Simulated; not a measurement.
# Screening in GeSe (Pnma)

Wanted: ε∞ of GeSe (Pnma) from perturbation theory, a sum over states and the RPA step of G0W0, with cost.

Program: an electronic-structure code. Level of theory: linear response on PBE, plane waves, PAW. Results are calculated unless marked as measured.

The database entry behind the starting cell differs from later determinations by our own check (about 0.3 % short), so it need not match the best structure at ambient conditions.

In doubt: the program warns that the response may not be converged on this k-mesh (step 2), which bears on dielectric and field responses.

**1. Set-up**

It takes space group Pnma (No. 62, orthorhombic). The conventional cell has a = 10.790 Å, b = 3.820 Å, c = 4.380 Å, α = 90.00°, β = 90.00°, γ = 90.00°. Nearest to Ge lie 3 Se at 2.54 to 2.58 Å. Se has 3 Ge at 2.54 to 2.58 Å nearest. Farther neighbours and most contacts between anions are not listed.

The cell and positions come from the Crystallography Open Database and are kept as given unless a step says otherwise. The default PAW set here is soft_2. Its files were made with PBE.

**2. Response to a homogeneous field**

ε∞ sets how strongly the crystal screens. Perturbation theory gives it with local fields and without a sum over empty bands.

This step: dielectric response by perturbation theory, PBE, plane waves, PAW.

input.yaml reads:

```yaml
crystal:
  lattice:
    - [10.79, 0.0, 0.0]
    - [0.0, 3.82, 0.0]
    - [0.0, 0.0, 4.38]
  atoms:
    - { symbol: Ge, position: [0.121, 0.75, 0.894] }
    - { symbol: Ge, position: [0.621, 0.75, 0.606] }
    - { symbol: Ge, position: [0.379, 0.25, 0.394] }
    - { symbol: Ge, position: [0.879, 0.25, 0.106] }
    - { symbol: Se, position: [0.852, 0.75, 0.497] }
    - { symbol: Se, position: [0.352, 0.75, 0.003] }
    - { symbol: Se, position: [0.648, 0.25, 0.997] }
    - { symbol: Se, position: [0.148, 0.25, 0.503] }
kpoints:
  mp_grid: { grid: [2, 6, 6] }
hamiltonian:
  xc: pbe
scf:
  occupations: { method: fixed }
dielectric: {}
```

Run with:

```
> dft run input.yaml --threads 3 --pin off --max-ram 92160MiB --backend cuda --events-out ev --progress --plain --runs-dir out --devices 1 --max-vram 13GiB  # rebuilt from the run's record
```

Numbers of over 12 decimals in the logs are rounded to 6 here.

The program printed:

```text
GPUs: using 1 of 1 available (devices: 1).
Engine: dft, x86_64-unknown-linux-gnu
Pseudopotentials: kind: paw
Pseudopotential: Ge, paw, valence charge 14, recommended cutoff 420 eV (normal), Ge.paw
Pseudopotential: Se, paw, valence charge 16, recommended cutoff 420 eV (normal), Se.paw
Functional definition: PBE
  parameter kappa = 0.804
  parameter beta = 0.066725
  exchange = pbe_x(kappa = kappa, mu = beta*pi^2/3)
  correlation = pbe_c(beta = beta)
device memory: the entry about to start is reckoned to put 3.6 GiB on a device that reports 32.0 GiB free (of which the cap on the GPU budget leaves the run 13.0 GiB)
GPU FFT provider: cuFFT
GPU libraries: cuBLAS 13.8.2, cuFFT 12.4.0, cuSOLVER 12.3.4
Crystal: 8 atoms, lattice volume = 180.534 Å³
Basis set: ecut = 420 eV, 3547 PW (Γ), exchange–correlation on 160×60×60 points (8 copies of the dense FFT grid, shifted against one another)
Bands: 72, of which v1, the nominal top of the filled ones, is band 60 counted from 1 (59 counted from 0)
Symmetry: 8 space group operations
k-points: 40 of 72 (irreducible under 1 space group operation, time reversal used)
Non-local potential: Ge, projectors of the file, l = 0: 2, l = 1: 2, l = 2: 3, l = 3: 1
Non-local potential: Se, projectors of the file, l = 0: 2, l = 1: 2, l = 2: 3, l = 3: 1
PAW form: soft (Blöchl's): semilocal exchange-correlation on the pseudo side does not see the compensation charge
PAW one-centre angular grid: Ge, 590 points (default); XC on 64 Gauss nodes
PAW one-centre angular grid: Se, 590 points (default); XC on 64 Gauss nodes
Initial density: superposition of atomic densities (neutral atoms: chi_scale 0, normalization atom), corrected by the library's trained network
Initial wavefunctions: pseudopotential atomic-orbital guess
GPU buffer pool allocated for 72000 grid points (all kernels)
GPU transforms: local potential and band sums: pruned to the plane-wave sphere, on 75×25×30
Functional: x = pbe(κ = 0.804, μ = 0.219515), c = pbe(β = 0.066725)
SCF iter   1: F=—  HF=-39057.913095 eV  |F-HF|=—  |Δ(HF+E_count)|=         —  Δρ=1.32e-3  dr2=3.71e-3  ethr=1.77e-3  ⟨swp⟩=4.8  Hψ=8674  notcnv=0  defer=382
preconditioner: auto → Resta (q_TF=auto, 2.549 Å⁻¹)  ε∞=2.7  [insulator: Δε(μ)=0.636 eV  Ē_g=18.720 eV  n_scr=56 (ndim 8)  ℏωp=24.7 eV  f_vac=0.000  ε∞_Penn≈2.7]
SCF iter   2: F=—  HF=-39057.911757 eV  |F-HF|=—  |Δ(HF+E_count)|=   1.34e-3  Δρ=7.03e-4  dr2=8.30e-4  ethr=3.09e-6  ⟨swp⟩=2.0  Hψ=5808  notcnv=0  defer=392
SCF iter   3: F=—  HF=-39057.912322 eV  |F-HF|=—  |Δ(HF+E_count)|=   5.65e-4  Δρ=2.01e-4  dr2=6.79e-5  ethr=6.92e-7  ⟨swp⟩=2.0  Hψ=5141  notcnv=0  defer=392
SCF iter   4: F=—  HF=-39057.912248 eV  |F-HF|=—  |Δ(HF+E_count)|=   7.41e-5  Δρ=8.35e-5  dr2=1.16e-5  ethr=5.66e-8  ⟨swp⟩=2.0  Hψ=5053  notcnv=0  defer=227
SCF iter   5: F=—  HF=-39057.912432 eV  |F-HF|=—  |Δ(HF+E_count)|=   1.84e-4  Δρ=2.02e-5  dr2=8.10e-7  ethr=9.69e-9  ⟨swp⟩=2.0  Hψ=3441  notcnv=0  defer=227
SCF iter   6: F=—  HF=-39057.912433 eV  |F-HF|=—  |Δ(HF+E_count)|=   6.18e-7  Δρ=8.93e-6  dr2=1.08e-7  ethr=6.75e-10  ⟨swp⟩=2.1  Hψ=4677  notcnv=0  defer=227
SCF iter   7: F=—  HF=-39057.912433 eV  |F-HF|=—  |Δ(HF+E_count)|=   8.79e-8  Δρ=3.00e-6  dr2=1.14e-8  ethr=9.01e-11  ⟨swp⟩=2.0  Hψ=4253  notcnv=0  defer=227
SCF iter   8: F=—  HF=-39057.912433 eV  |F-HF|=—  |Δ(HF+E_count)|=   2.29e-9  Δρ=7.72e-7  dr2=7.65e-10  ethr=9.46e-12  ⟨swp⟩=2.0  Hψ=4253  notcnv=0  defer=227
SCF iter   9: F=-39057.912433 eV  HF=-39057.912433 eV  |F-HF|=6.55e-11  |Δ(HF+E_count)|=   1.45e-9  Δρ=1.63e-7  dr2=3.38e-11  ethr=1.00e-12  ⟨swp⟩=8.3  Hψ=11428  notcnv=0
SCF 1 converged in 9 iterations: F = -39057.912433 eV  dr2 = 3.38e-11
  greatest PAW one-centre occupation: 1.000 electrons in one spin orbital (limit 2), on the Se atom at site 7 (counted from 0), in its partial waves of l = 2
the response reads at least the filled bands of the reference SCF and the lowest empty band at each k-point, and that SCF's band table does not vouch for those bands. The notice of the band table in this run's record says why
device memory: the entry about to start is reckoned to put 0.1 GiB (of the 0.2 GiB reckoned in all, the device holds 0.2 GiB already) on a device that reports 24.0 GiB free (of which the cap on the GPU budget leaves the run 12.8 GiB)
device memory: the entry about to start is reckoned to put 2.9 GiB (of the 3.0 GiB reckoned in all, the device holds 0.2 GiB already) on a device that reports 24.0 GiB free (of which the cap on the GPU budget leaves the run 12.8 GiB)
DFPT response loops at Γ: preconditioner auto → Resta (q_TF=auto, 2.549 Å⁻¹)  ε∞=9.7 (no band partly filled); β = 1.00, the filter's whole step (`scf.mixing.beta` (0.50) is not read by the response loops at its default; to damp them type it under 1.00, their step now; it binds the ground state too); Broyden in place of MSR1
── the response to a field inside a basis, on 6×14×12 k-points: an SCF that follows is theirs, and a resumed run solves both again ──
device memory: the entry about to start is reckoned to put 1.1 GiB on a device that reports 25.5 GiB free (of which the cap on the GPU budget leaves the run 12.8 GiB)
GPU FFT provider: cuFFT
GPU libraries: cuBLAS 13.8.2, cuFFT 12.4.0, cuSOLVER 12.3.4
Bands: 61, of which v1, the nominal top of the filled ones, is band 60 counted from 1 (59 counted from 0)
k-points: 126
Initial density: handed on by an earlier stage of this run
Initial wavefunctions: pseudopotential atomic-orbital guess (no wavefunctions were taken with the density)
GPU buffer pool allocated for 72000 grid points (all kernels)
GPU transforms: band sums: pruned to the plane-wave sphere, on 75×25×30
Eigensolver: Dense (126 Hₖ)
SCF iter   1: F=—  HF=-39057.819483 eV  |F-HF|=—  |Δ(HF+E_count)|=         —  Δρ=4.56e-4  dr2=3.09e-4  ethr=1.00e-1
preconditioner: auto → Resta (q_TF=auto, 2.549 Å⁻¹)  ε∞=3.2  [insulator: Δε(μ)=0.815 eV  Ē_g=16.712 eV  n_scr=56 (ndim 8)  ℏωp=24.7 eV  f_vac=0.000  ε∞_Penn≈3.2]
SCF iter   2: F=—  HF=-39057.819514 eV  |F-HF|=—  |Δ(HF+E_count)|=   3.08e-5  Δρ=2.42e-4  dr2=7.43e-5  ethr=2.58e-7
SCF iter   3: F=—  HF=-39057.819550 eV  |F-HF|=—  |Δ(HF+E_count)|=   3.58e-5  Δρ=5.33e-5  dr2=5.01e-6  ethr=6.19e-8
SCF iter   4: F=—  HF=-39057.819551 eV  |F-HF|=—  |Δ(HF+E_count)|=   1.76e-6  Δρ=1.85e-5  dr2=6.51e-7  ethr=4.18e-9
SCF iter   5: F=-39057.819552 eV  HF=-39057.819551 eV  |F-HF|=3.17e-8  |Δ(HF+E_count)|=   6.31e-8  Δρ=4.44e-6  dr2=2.77e-8  ethr=5.42e-10
SCF 1 converged in 5 iterations: F = -39057.819552 eV  dr2 = 2.77e-8
  greatest PAW one-centre occupation: 1.000 electrons in one spin orbital (limit 2), on the Se atom at site 4 (counted from 0), in its partial waves of l = 2
device memory: the entry about to start is reckoned to put 0.1 GiB (of the 0.8 GiB reckoned in all, the device holds 0.7 GiB already) on a device that reports 33.6 GiB free (of which the cap on the GPU budget leaves the run 12.1 GiB)
device memory: the entry about to start is reckoned to put 6.6 GiB on a device that reports 34.4 GiB free (of which the cap on the GPU budget leaves the run 12.6 GiB)
DFPT response loops at Γ: preconditioner auto → Resta (q_TF=auto, 2.549 Å⁻¹)  ε∞=8.6 (no band partly filled); β = 1.00, the filter's whole step (`scf.mixing.beta` (0.50) is not read by the response loops at its default; to damp them type it under 1.00, their step now; it binds the ground state too); Broyden in place of MSR1
WARN: field response: inside a basis, on 6×14×12 points, no mesh in reach settles it: take ε∞, Z* and everything formed from them with what they may err, as stated (eps_inf_uncertainty, zstar_uncertainty_e), and compare with field_mesh: kpoints on a denser kpoints.mp_grid
SCF converged after 9 iterations
Free energy (F): -39057.912433 eV
Harris-Foulkes:  -39057.912433 eV  (|F-HF|=6.55e-11)
Internal energy: -39057.912433 eV  (E = F + TS)
E sigma→0 (E₀):  -39057.912433 eV
Fermi energy:    8.894319 eV
--- Per-component energies (eV) ---
  E_band       = -2050.708992
  E_kinetic    = 914.135533
  E_local      = -18633.645049  (includes V_loc(G=0)·N_el)
  E_nonlocal   = -725.161567
  E_hartree    = 8692.679442
  E_xc         = -719.385200
  E_vxc        = -650.638325  (∫ρ·V_xc dr)
  E_paw        = -15705.624089  (= ΣΔE_a)
  E_vpaw       = -340.757390  (= ΣTr[D̂ρ^β])
  E_aug_tail   = -0.001201  (compensation charges beyond the density's cutoff)
  E_ewald      = -12880.910302
  E_smearing   = -0.000000  (= −TS)
  E_closure    = -0.000000  (closes the sum)
  Σ components = -39057.912433   (vs F -39057.912433, Δ=0.00e0)
--- Band table (eV; the first three rows and the last of 40) ---
  k-point 0: bands = [... 56 lower, 7.5562, 7.7846, 8.0652, 8.7973, 9.5305, 11.5433, 11.6338, 11.6556, ... 8 higher]
  k-point 1: bands = [... 56 lower, 7.5495, 7.5908, 8.2485, 8.7089, 9.6775, 10.9821, 11.5239, 11.6550, ... 8 higher]
  k-point 2: bands = [... 56 lower, 7.4027, 8.3459, 8.3940, 8.8943, 9.9987, 10.3011, 10.4964, 10.9717, ... 8 higher]
  k-point 39: bands = [... 56 lower, 7.3891, 7.3891, 7.3891, 7.3891, 11.4494, 11.4494, 11.4494, 11.4494, ... 8 higher]
--- Dielectric response (ions clamped): 3 representative field directions + reference, inside a basis on a mesh of 1008 k-points (Σ response iterations 18) ---
  ε∞ (high-frequency dielectric tensor):
       16.296642     0.000000     0.000000
        0.000000    18.634597    -0.000000
        0.000000    -0.000000    17.076547
  Born effective charges Z* (e; rows j = field, columns β = displacement):
    site 0:
         2.85054    0.00000   -0.05575
         0.00000    3.37353   -0.00000
         0.68796   -0.00000    2.73570
    site 1:
         2.85054    0.00000    0.05575
        -0.00000    3.37353   -0.00000
        -0.68796   -0.00000    2.73570
    site 2:
         2.85054    0.00000    0.05575
        -0.00000    3.37353   -0.00000
        -0.68796   -0.00000    2.73570
    site 3:
         2.85054   -0.00000   -0.05575
         0.00000    3.37353   -0.00000
         0.68796   -0.00000    2.73570
    site 4:
        -2.85054   -0.00000    0.62873
         0.00000   -3.37353    0.00000
         0.84906    0.00000   -2.73570
    site 5:
        -2.85054    0.00000   -0.62873
        -0.00000   -3.37353    0.00000
        -0.84906    0.00000   -2.73570
    site 6:
        -2.85054    0.00000   -0.62873
        -0.00000   -3.37353    0.00000
        -0.84906    0.00000   -2.73570
    site 7:
        -2.85054   -0.00000    0.62873
         0.00000   -3.37353    0.00000
         0.84906    0.00000   -2.73570
  Z* charge neutrality: 3.846e-2 e pre-enforcement
  solved inside a basis spanned on kpoints, on 6×14×12 k-points transformed towards the longest dipole, which do not settle them: ε∞ is read to err by 7.2e-1, Z* by 4.5e-1 e (field_mesh: kpoints solves on kpoints); Z* is corrected for what the basis lacks
```

Wall time 2 min (1 × NVIDIA H100 80GB HBM3 (shared by 6 runs) with 3 threads of AMD EPYC 7R13 (Zen 3), shared host); peak memory 7.2 GiB.

This step gave:

- stated error of ε∞: 0.72

One over ε∞ averages 0.06, well under the quarter of exact exchange in PBE0, which by this rule of thumb may open the gap too far.

High-frequency dielectric tensor:

```
16.30  0.00  0.00
 0.00 18.63  0.00
 0.00  0.00 17.08
```

Born effective charge (e), principal values of the symmetric part by kind of site:

```csv
atom,atoms with these values,low,middle,high,mean
Ge1,4,2.47,3.11,3.37,2.99
Se5,4,-3.53,-3.37,-2.05,-2.99
```

In full for Ge1:

```
 2.85  0.00 -0.06
 0.00  3.37  0.00
 0.69  0.00  2.74
```

**3. Independent-particle spectrum**

The independent-particle spectrum shows where the oscillator strength lies, before excitons and local fields.

This step: independent-particle optics on PBE, plane waves, PAW.

input.yaml, as its differences from that of step 2:

```diff
@@ -20,2 +20,4 @@
   occupations: { method: fixed }
-dielectric: {}
+  n_extra_bands: 123
+output:
+  optics: { e_range: [0, 25], de: 0.1, sigma: 0.2 }
```

The program printed:

```text
[...]
GPUs: using 1 of 1 available (devices: 1).
[...]
GPU FFT provider: cuFFT
GPU libraries: cuBLAS 13.8.2, cuFFT 12.4.0, cuSOLVER 12.3.4
Crystal: 8 atoms, lattice volume = 180.534 Å³
Basis set: ecut = 420 eV, 3547 PW (Γ)
Bands: 183, of which v1, the nominal top of the filled ones, is band 60 counted from 1 (59 counted from 0)
Symmetry: 8 space group operations
[...]
k-points: 32 of 72
[...]
GPU buffer pool allocated for 60750 grid points (all kernels)
[...]
SCF iter   1: F=—  HF=-39057.911810 eV  |F-HF|=—  |Δ(HF+E_count)|=         —  Δρ=1.33e-3  dr2=3.78e-3  ethr=1.77e-3  ⟨swp⟩=4.2  Hψ=19528  notcnv=0  defer=3746
[...]
SCF iter  10: F=-39057.912405 eV  HF=-39057.912405 eV  |F-HF|=7.28e-12  |Δ(HF+E_count)|=  1.46e-11  Δρ=3.88e-8  dr2=1.59e-12  ethr=1.00e-12  ⟨swp⟩=11.0  Hψ=38841  notcnv=0
SCF 1 converged in 10 iterations: F = -39057.912405 eV  dr2 = 1.59e-12
[...]
Optics k sum: 0 of 32 k-points
Optics k sum: 2 of 32 k-points
[...]
Optics k sum: 32 of 32 k-points
[...]
SCF converged after 10 iterations
Free energy (F): -39057.912405 eV
[...]
Internal energy: -39057.912405 eV  (E = F + TS)
E sigma→0 (E₀):  -39057.912405 eV
Fermi energy:    8.894320 eV
[...]
--- Band table (eV; the first three rows and the last of 32) ---
  k-point 0: bands = [... 56 lower, 7.5562, 7.7846, 8.0652, 8.7973, 9.5305, 11.5433, 11.6338, 11.6556, ... 119 higher]
  k-point 1: bands = [... 56 lower, 7.5495, 7.5908, 8.2485, 8.7089, 9.6775, 10.9821, 11.5239, 11.6550, ... 119 higher]
  k-point 2: bands = [... 56 lower, 7.4027, 8.3459, 8.3940, 8.8943, 9.9987, 10.3011, 10.4964, 10.9717, ... 119 higher]
  k-point 31: bands = [... 56 lower, 7.3891, 7.3891, 7.3891, 7.3891, 11.4494, 11.4494, 11.4494, 11.4494, ... 119 higher]
```

It took 1.9 min on 1 × NVIDIA H100 80GB HBM3 (shared by 6 runs) with 3 threads; peak memory 3.4 GiB; 3 min of CPU time.

This step gave:

```
ε∞ without local fields (xx, yy, zz)                                   : 17.86, 19.58, 18.56
electrons in the f-sum (xx, yy, zz)                                    : 49.07, 49.14, 49.10
bands in the explicit sum (the static value is completed to all bands) : 183
```

The sum gives ε∞ = 17.86, 19.58 and 18.56 without local fields.

The ε₂ has structure finer than the step of the table below, so its rows give means over 1 eV, whole bins alone (the curve runs from 0 to 25 eV). Peaks (eV: height): xx 2.1: 20.3, 3.8: 22.3; yy 2.4: 31.2; zz 3.0: 29.6.

Independent particles, no local fields, Gaussian width 0.2 eV. The ε₂ by photon energy; means over each step:

| photon energy (eV) | xx | yy | zz |
| --- | --- | --- | --- |
| 1 | 1.45 | 0.532 | 1.90 |
| 2 | 16.7 | 20.8 | 14.4 |
| 3 | 18.4 | 27.1 | 26.9 |
| 4 | 19.9 | 18.1 | 20.2 |
| 5 | 13.0 | 9.98 | 9.35 |
| 6 | 7.22 | 6.45 | 5.45 |
| 7 | 3.46 | 3.33 | 3.31 |
| 8 | 3.00 | 3.01 | 2.80 |
| 9 | 2.88 | 2.64 | 3.02 |
| 10 | 2.60 | 2.02 | 2.17 |
| 11 | 1.47 | 1.49 | 1.97 |
| 12 | 0.968 | 0.988 | 1.22 |
| 13 | 0.619 | 0.689 | 0.744 |
| 14 | 0.522 | 0.522 | 0.551 |
| 15 | 0.480 | 0.481 | 0.493 |
| 16 | 0.400 | 0.406 | 0.423 |
| 17 | 0.328 | 0.345 | 0.358 |
| 18 | 0.275 | 0.291 | 0.283 |
| 19 | 0.199 | 0.224 | 0.212 |
| 20 | 0.155 | 0.172 | 0.166 |
| 21 | 0.135 | 0.132 | 0.140 |
| 22 | 0.123 | 0.113 | 0.118 |
| 23 | 0.103 | 0.0966 | 0.0989 |
| 24 | 0.0838 | 0.0789 | 0.0819 |

Independent particles, no local fields, Gaussian width 0.2 eV. The loss function by photon energy; read off at these points:

| photon energy (eV) | xx | yy | zz |
| --- | --- | --- | --- |
| 0.0 | 0 | 0 | 0 |
| 1.0 | 4.0e-4 | 4.6e-5 | 0.00143 |
| 2.0 | 0.0247 | 0.0147 | 0.0190 |
| 3.0 | 0.0381 | 0.0350 | 0.0300 |
| 4.0 | 0.0478 | 0.0477 | 0.0451 |
| 5.0 | 0.0690 | 0.0790 | 0.0734 |
| 6.0 | 0.0738 | 0.0825 | 0.101 |
| 7.0 | 0.145 | 0.135 | 0.147 |
| 8.0 | 0.205 | 0.205 | 0.267 |
| 9.0 | 0.281 | 0.231 | 0.233 |
| 10.0 | 0.216 | 0.264 | 0.315 |
| 11.0 | 0.251 | 0.288 | 0.305 |
| 12.0 | 0.301 | 0.366 | 0.322 |
| 13.0 | 0.463 | 0.474 | 0.442 |
| 14.0 | 0.801 | 0.828 | 0.724 |
| 15.0 | 1.16 | 1.26 | 1.19 |
| 16.0 | 1.77 | 1.79 | 1.66 |
| 17.0 | 2.59 | 2.64 | 2.39 |
| 18.0 | 3.56 | 3.45 | 3.41 |
| 18.8 | 4.60 | 4.11 | 4.36 |
| 19.0 | 4.46 | 4.07 | 4.33 |
| 20.0 | 2.70 | 3.00 | 2.86 |
| 21.0 | 1.36 | 1.53 | 1.55 |
| 22.0 | 0.873 | 0.813 | 0.897 |
| 23.0 | 0.571 | 0.532 | 0.551 |
| 24.0 | 0.355 | 0.323 | 0.344 |
| 25.0 | 0.229 | 0.227 | 0.229 |

[end of part 1 of 2]

[Paths, hosts, dates, memory and timing lines, banners, echoed tables and standing remarks are left out of the program output.]

[Logs are printed without paths, hosts, clocks, repeated set-up lines and the standing remarks that a program may print on its own settings, such as how far it seeks lower states.]

[Runs of the session that timed out or met a known fault of the program may be left out.]

[Cells called generated may have been cut or substituted from an entry of the Crystallography Open Database or the Materials Project.]

[Hosts, paths, dates, database ids (printed as entryN), source tags and the programs' standing remarks are cut or masked in the printed files.]
